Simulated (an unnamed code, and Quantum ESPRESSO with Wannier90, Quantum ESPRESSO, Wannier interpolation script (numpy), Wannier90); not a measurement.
## IrOs: Hall conductivities by two programs

Aim: run one cell of IrOs through two programs and see how far the Hall conductivities agree.

Main program and level: unnamed code, and Quantum ESPRESSO with Wannier90; PBE, plane waves, spinors with spin–orbit coupling; Wannier interpolation.

This is a report of a sequence of runs, with most program output left out.

**1. Starting point**

Symmetry: P-6m2, No. 187, hexagonal system. The conventional cell has a = 2.744 Å, b = 2.744 Å, c = 4.361 Å, α = 90.00°, β = 90.00°, γ = 120.00°. Nearest to Os lie 6 Ir at 2.70 Å and 6 Os at 2.74 Å. Nearest to Ir lie 6 Os at 2.70 Å and 6 Ir at 2.74 Å. Farther neighbours are not listed.

The cell is taken from the Materials Project. The cell comes from a database of computed structures and need not be a phase that has been made.

**2. The state with spin–orbit coupling, the unnamed code**

A spin Hall current needs spin–orbit coupling here, so the states are spinors from the start. The run fixes the density and the energy scale for the windows of the Wannier step. A path through the zone is solved too, as a test for the model.

File input.yaml:

```yaml
crystal:
  lattice:
    - [2.7436214815, 0.0, 0.0]
    - [-1.3718107407, 2.3760459013, 0.0]
    - [0.0, 0.0, 4.36088301]
  atoms:
    - { symbol: Os, position: [0.33333333, 0.66666667, 0.0] }
    - { symbol: Ir, position: [0.66666667, 0.33333333, 0.5] }
kpoints:
  mp_grid: { grid: [9, 9, 5] }
  band_path:
    path:
      - [0.0, 0.0, 0.0]
      - [0.5, 0.0, 0.0]
      - [0.3333333333, 0.3333333333, 0.0]
      - [0.0, 0.0, 0.0]
      - [0.0, 0.0, 0.5]
      - [0.5, 0.0, 0.5]
    npoints: 15
scf:
  occupations: { method: fermi_dirac, width: 0.05 }
  n_extra_bands: 21
  max_iter: 120
hamiltonian:
  xc: pbe
magnetization:
  noncollinear: true
  spin_orbit: true
output:
  write_bands: true
  eigenvalues: true
checkpoint:
  write: ck
```

Run with:

```console
dft run input.yaml --threads 2 --pin off --max-ram 6144MiB --backend cpu --events-out ev --progress --plain --runs-dir out
```

It took 10 s on 2 threads of Arm Neoverse V2, shared host; peak memory 0.46 GiB; 20 s of CPU time.

Read from the output:

| Property | Result |
| --- | --- |
| Fermi energy | 25.93 eV |

The run, held to time reversal, converged; its Fermi energy lies at 25.93 eV on this program's zero.

**3. The Wannier set**

Hall sums need up to millions of k-points, far too many to solve directly. Wannier functions carry the Hamiltonian from a coarse mesh to any point. States in the frozen window are kept exactly on the mesh, and the wide outer window gives the s and p orbitals states to project on.

Trial orbitals: Os 6s, Os 6p, Os 5d, Ir 6s, Ir 6p and Ir 5d (36 spinor functions). The windows are counted from the Fermi energy of the run before: outer to 42.4 eV above it, frozen to 3.0 eV.

input.yaml, the sections that differ from step 2:

```yaml
kpoints:
  mp_grid: { grid: [9, 9, 5] }
checkpoint:
  read: ck
output:
  wannier:
    kmesh: [6, 6, 3]
    projections:
      - { species: Os, l: s, shell: 6 }
      - { species: Os, l: p, shell: 6 }
      - { species: Os, l: d, shell: 5 }
      - { species: Ir, l: s, shell: 6 }
      - { species: Ir, l: p, shell: 6 }
      - { species: Ir, l: d, shell: 5 }
    seedname: w
    disentanglement:
      window: [14.53, 68.32]
      frozen_window: [14.53, 28.93]
      conv_tol: 1.0e-07
      mix: 1.0
    minimise: true
    conv_tol: 1.0e-05
    max_iter: 1500
    write_tb: true
# crystal, scf, hamiltonian, magnetization: as in step 2
```

It took 46 s on 2 threads; peak memory 0.88 GiB.

This step gave:

* gauge-invariant spread: 30.12 Å²
* total spread: 38.45 Å²
* line searches of the spread: 66
* subspace iterations: 83
* mean miss of frozen states between mesh points: 0.003282 eV

**4. Interpolation on dense meshes**

The spin Berry curvature peaks sharply where spin–orbit coupling splits states near the Fermi energy, so the sum is repeated on finer meshes, and a temperature smooths the occupation step.

A script picks the subspace from the projections, lowers the spread by a short descent, and takes spin and orbital operators from the orthonormalised projections. Pairs of states closer than 0.02 eV are damped in the spin and orbital sums (the key broadening serves the optics alone). Meshes are rounded to multiples of the Wannier mesh, and the results are averaged over the point group, which imposes its zeros and equalities. The tops of the windows are set anew from the energies on the Wannier mesh. 

File berry.in:

```
seed = w
model = projections
fermi_energy = 25.92521
temperature = 300
threads = 2
electrons = 17
meshes = 24 24 12  54 54 27  78 78 39
reduce_mesh = true
outer_window = 14.53 67.62
frozen_window = 14.53 28.93
subspace_iterations = 15
spread_steps = 150
start = atomic
broadening = 0.2
plane = -0.5 -0.0 -0.5  1 0 0  0 0 1
plane_points = 61
node_window = 0.2
node_mesh = 14
bands_file = bands.tsv
path = 0 0 0  0.5 0 0  0.33333333 0.33333333 0  0 0 0  0 0 0.5  0.5 0 0.5
check_window = 1.5
```

Run with:

```console
python berry.py berry.in
```

The job ended after 82 s (2 threads; peak memory 0.55 GiB).

Counting electrons on the dense mesh moves the Fermi energy by -30 meV from the typed one; the mesh and smearing of the self-consistent run and the miss of the model all enter. All sums of the script use the moved value.

The model follows the run's bands within 1.5 eV of the Fermi energy to 14 meV r.m.s. and 108 meV at worst, inside the 50 and 400 meV that were set as limits.

On the meshes from coarse to fine the spin Hall component z:xy at 300 K reads 1334, 1298 and 1206 (hbar/e) S/cm. The last step changes it by about 8 %.

T = 300 K, mesh [78, 78, 39]. Table of spin Hall conductivity by shift of the Fermi energy, zero at the neutral filling; values in (hbar/e) S/cm:

| shift of the Fermi energy (eV) | z:xy | x:yz | y:zx |
| --- | --- | --- | --- |
| -1.50 | -50.3 | -165 | 943 |
| -1.35 | -156 | -378 | 805 |
| -1.20 | -193 | -586 | 644 |
| -1.05 | -175 | -624 | 456 |
| -0.95 | -68.1 | -635 | 342 |
| -0.80 | 56.2 | -439 | 348 |
| -0.65 | 176 | -240 | 596 |
| -0.50 | 288 | -186 | 737 |
| -0.35 | 466 | -137 | 824 |
| -0.20 | 732 | 223 | 1060 |
| -0.05 | 1086 | 435 | 1201 |
| 0.00 | 1206 | 146 | 1032 |
| 0.05 | 1323 | -186 | 793 |
| 0.20 | 1342 | -661 | 497 |
| 0.35 | 1340 | -407 | 575 |
| 0.50 | 1413 | -263 | 734 |
| 0.65 | 1659 | -494 | 1225 |
| 0.80 | 1909 | -90.1 | 1390 |
| 0.95 | 2088 | 523 | 1507 |
| 1.05 | 1996 | 707 | 1550 |
| 1.20 | 1752 | 542 | 1514 |
| 1.35 | 1509 | 627 | 1393 |
| 1.50 | 1436 | 1176 | 1827 |

**5. The state with spin–orbit coupling, Quantum ESPRESSO**

The second program starts from the same cell.

File scf.in:

```
&control
  calculation = 'scf', prefix = 'w', outdir = './tmp', pseudo_dir = './pseudo'
/
&system
  ibrav = 0, nat = 2, ntyp = 2
  ecutwfc = 63
  occupations = 'smearing', smearing = 'fd', degauss = 0.003675
  nbnd = 55
  noncolin = .true., lspinorb = .true.
/
&electrons
  conv_thr = 1e-09, mixing_beta = 0.4, mixing_mode = 'plain', electron_maxstep = 100
/
CELL_PARAMETERS angstrom
 2.74362148 0.00000000 0.00000000
 -1.37181074 2.37604590 0.00000000
 0.00000000 0.00000000 4.36088301
ATOMIC_SPECIES
 Os 1.0 Os.upf
 Ir 1.0 Ir.upf
ATOMIC_POSITIONS crystal
 Os 0.33333333 0.66666667 0.00000000
 Ir 0.66666667 0.33333333 0.50000000
K_POINTS automatic
 9 9 5 0 0 0
```

Run with:

```console
OMP_NUM_THREADS=1 mpirun -n 2 pw.x -nk 2 -in scf.in > scf.out
```

Read from the output:

| Property | Result |
| --- | --- |
| Fermi energy | 26.08 eV |

The run, held to time reversal, converged; its Fermi energy lies at 26.08 eV on this program's zero.

**6. States on the Wannier mesh**

This interface needs every point of a uniform mesh, without symmetry, and many empty states for the outer window.

File nscf.in:

```
&control
  calculation = 'nscf', prefix = 'w', outdir = './tmp', pseudo_dir = './pseudo', verbosity = 'low'
/
&system
  ibrav = 0, nat = 2, ntyp = 2
  ecutwfc = 63
  occupations = 'smearing', smearing = 'fd', degauss = 0.003675
  nbnd = 90
  noncolin = .true., lspinorb = .true.
  nosym = .true., noinv = .true.
/
&electrons
  conv_thr = 1e-09, mixing_beta = 0.4, mixing_mode = 'plain', electron_maxstep = 100, diago_full_acc = .true.
/
CELL_PARAMETERS angstrom
 2.74362148 0.00000000 0.00000000
 -1.37181074 2.37604590 0.00000000
 0.00000000 0.00000000 4.36088301
ATOMIC_SPECIES
 Os 1.0 Os.upf
 Ir 1.0 Ir.upf
ATOMIC_POSITIONS crystal
 Os 0.33333333 0.66666667 0.00000000
 Ir 0.66666667 0.33333333 0.50000000
K_POINTS crystal
108
 0.0000000000 0.0000000000 0.0000000000 0.00925926
 0.0000000000 0.0000000000 0.3333333333 0.00925926
 0.0000000000 0.0000000000 0.6666666667 0.00925926
 ... (the rest of the uniform mesh)
```

Run with:

```console
OMP_NUM_THREADS=1 mpirun -n 2 pw.x -nk 2 -in nscf.in > nscf.out
```

**7. Overlaps, projections and spin matrices**

Overlaps between neighbouring points give spreads and the position operator; the spin matrices serve the spin current.

File pw2wan.in:

```
&inputpp
  outdir = './tmp', prefix = 'w', seedname = 'w'
  write_mmn = .true., write_amn = .true., write_spn = .true., spn_formatted = .true.
/
```

Run with:

```console
OMP_NUM_THREADS=1 mpirun -n 2 pw2wannier90.x -in pw2wan.in > pw2wannier90.out
```

**8. Wannier90**

The subspace is chosen for smoothness across the zone with the frozen states kept; with no localisation steps the functions are the projections of the trial orbitals on that subspace.

File w.win:

```
num_wann = 36
num_bands = 74
exclude_bands = 1-16
dis_win_max = 69.58
dis_froz_max = 29.08
dis_num_iter = 100
dis_conv_tol = 1e-7
dis_mix_ratio = 0.8
num_iter = 0
conv_tol = 1e-6
conv_window = 4
num_print_cycles = 50
guiding_centres = true
spinors = true
spn_formatted = true
write_u_matrices = true
begin projections
f=0.333333,0.666667,0.000000:s;p;d
f=0.666667,0.333333,0.500000:s;p;d
end projections
begin unit_cell_cart
ang
 2.74362148 0.00000000 0.00000000
 -1.37181074 2.37604590 0.00000000
 0.00000000 0.00000000 4.36088301
end unit_cell_cart
begin atoms_frac
Os 0.33333333 0.66666667 0.00000000
Ir 0.66666667 0.33333333 0.50000000
end atoms_frac
mp_grid = 6 6 3
begin kpoints
 0.0000000000 0.0000000000 0.0000000000
 0.0000000000 0.0000000000 0.3333333333
 0.0000000000 0.0000000000 0.6666666667
 ... (the rest of the uniform mesh)
end kpoints
```

Run with:

```console
OMP_NUM_THREADS=1 mpirun -n 2 wannier90.x w > wannier90.out
```

Wannier90's subspace iteration was stopped at its cap, which is common practice; the check of the interpolation is the first test of the model.

Read from the output:

- gauge-invariant spread: 29.71 Å²
- diagonal spread: 0.02817 Å²
- off-diagonal spread: 21.16 Å²
- total spread: 50.90 Å²

Interpolated by postw90 (geninterp) along a path through the zone, the model misses the run's bands near the Fermi energy by 17 meV r.m.s. (192 meV at most).

**9. Sums over the zone**

The same sums are made on Wannier90's model.

A script takes Wannier90's subspace and gauge as they are, with no iterations of its own, and reads the exact spin matrices. Pairs of states closer than 0.02 eV are damped in the spin and orbital sums (the key broadening serves the optics alone). Meshes are rounded to multiples of the Wannier mesh, and the results are averaged over the point group, which imposes its zeros and equalities. The key l_leaves_out drops the listed p shells from the orbital operator. 

File berry.in:

```
seed = w
model = wannier90
reduce_mesh = true
fermi_energy = 26.07676
temperature = 300
threads = 2
electrons = 17
meshes = 24 24 12  54 54 27  78 78 39
outer_window = 14.63 69.58
frozen_window = 14.63 29.08
l_leaves_out = 2 5  # p shells of the metals
broadening = 0.1
plane = -0.5 -0.5 -0.0  1 0 0  0 1 0
plane_points = 61
node_window = 0.2
node_mesh = 14
```

Run with:

```console
python berry.py berry.in
```

Wall time 56 s (2 threads); peak memory 0.49 GiB.

Counting electrons on the dense mesh moves the Fermi energy by -35 meV from the typed one; the mesh and smearing of the self-consistent run and the miss of the model all enter. All sums of the script use the moved value.

The model follows the run's bands within 1.5 eV of the Fermi energy to 17 meV r.m.s. and 192 meV at worst, inside the 50 and 400 meV that were set as limits.

On the meshes from coarse to fine the spin Hall component z:xy at 300 K reads 1440, 1373 and 1277 (hbar/e) S/cm. The last step changes it by about 8 %, in the same direction as the step before and not much less, so it is still drifting.

**10. The two chains compared**

Potentials: PAW in the unnamed code, norm-conserving in Quantum ESPRESSO. Cutoffs 420 and 857.2 eV, self-consistent meshes 9×9×5 and 9×9×5, smearing 0.05 and 0.05 eV.

```
                                              quantity  unnamed  Quantum ESPRESSO
                spin Hall conductivity ((hbar/e) S/cm)     1206              1277
miss along the path near the Fermi energy, r.m.s. (eV)  0.01404            0.0167
```

The runs together, line z:xy. Table of spin Hall conductivity, z:xy by shift of the Fermi energy, zero at the neutral filling; values in (hbar/e) S/cm:

| shift of the Fermi energy (eV) | unnamed code | Quantum ESPRESSO |
| --- | --- | --- |
| -1.50 | -50.3 | -46.3 |
| -1.35 | -156 | -169 |
| -1.20 | -193 | -188 |
| -1.05 | -175 | -148 |
| -0.95 | -68.1 | -52 |
| -0.80 | 56.2 | 86.6 |
| -0.65 | 176 | 222 |
| -0.50 | 288 | 353 |
| -0.35 | 466 | 540 |
| -0.20 | 732 | 796 |
| -0.05 | 1086 | 1165 |
| 0.00 | 1206 | 1277 |
| 0.05 | 1323 | 1385 |
| 0.20 | 1342 | 1418 |
| 0.35 | 1340 | 1438 |
| 0.50 | 1413 | 1457 |
| 0.65 | 1659 | 1696 |
| 0.80 | 1909 | 1929 |
| 0.95 | 2088 | 2114 |
| 1.05 | 1996 | 2010 |
| 1.20 | 1752 | 1801 |
| 1.35 | 1509 | 1522 |
| 1.50 | 1436 | 1411 |

**11. Summary of results**

```yaml
spin_hall_conductivity_dft: 1206 (hbar/e) S/cm
spin_hall_conductivity_quantum_espresso: 1277 (hbar/e) S/cm
```

In words: The spin Hall conductivities, 1206 and 1277, differ by 5.6 % of the larger, which lies inside the last mesh step of the sums (96), so no difference between the programs is shown. In doubt for the unnamed code: the spin Hall value (not converged in the mesh). In doubt for Quantum ESPRESSO: the spin Hall value (not converged in the mesh). Over the scan the two curves (z:xy) lie furthest apart at a shift of 0.40 eV (1290 against 1390), which is 4.7 % of the larger curve's peak. Both models are summed by one script on like meshes, so this tests the states and the Wannier functions, not the sum. The spin operators differ too: projected for the unnamed code, exact for Quantum ESPRESSO. Only the intrinsic part is computed; wherever there are carriers, scattering adds side-jump and skew parts of either sign. The cell comes from a database of computed structures and need not be a phase that has been made.

[Logs and program files are shortened in this print: banners, set-up blocks, solver, clock and traceback lines can be left out without a mark of their own.]

[Logs are printed without paths, hosts, clocks, repeated set-up lines and the standing remarks that a program may print on its own settings, such as how far it seeks lower states.]

[Hosts, paths, dates, database ids (printed as entryN), source tags and the programs' standing remarks are cut or masked in the printed files.]

[Where a cell is said to come from a database of computed structures, the database is the Materials Project.]

[Lattice constants of own cells that a recipe calls measured were typed without a cited source.]

[This study's Quantum ESPRESSO runs used version 7.5.]
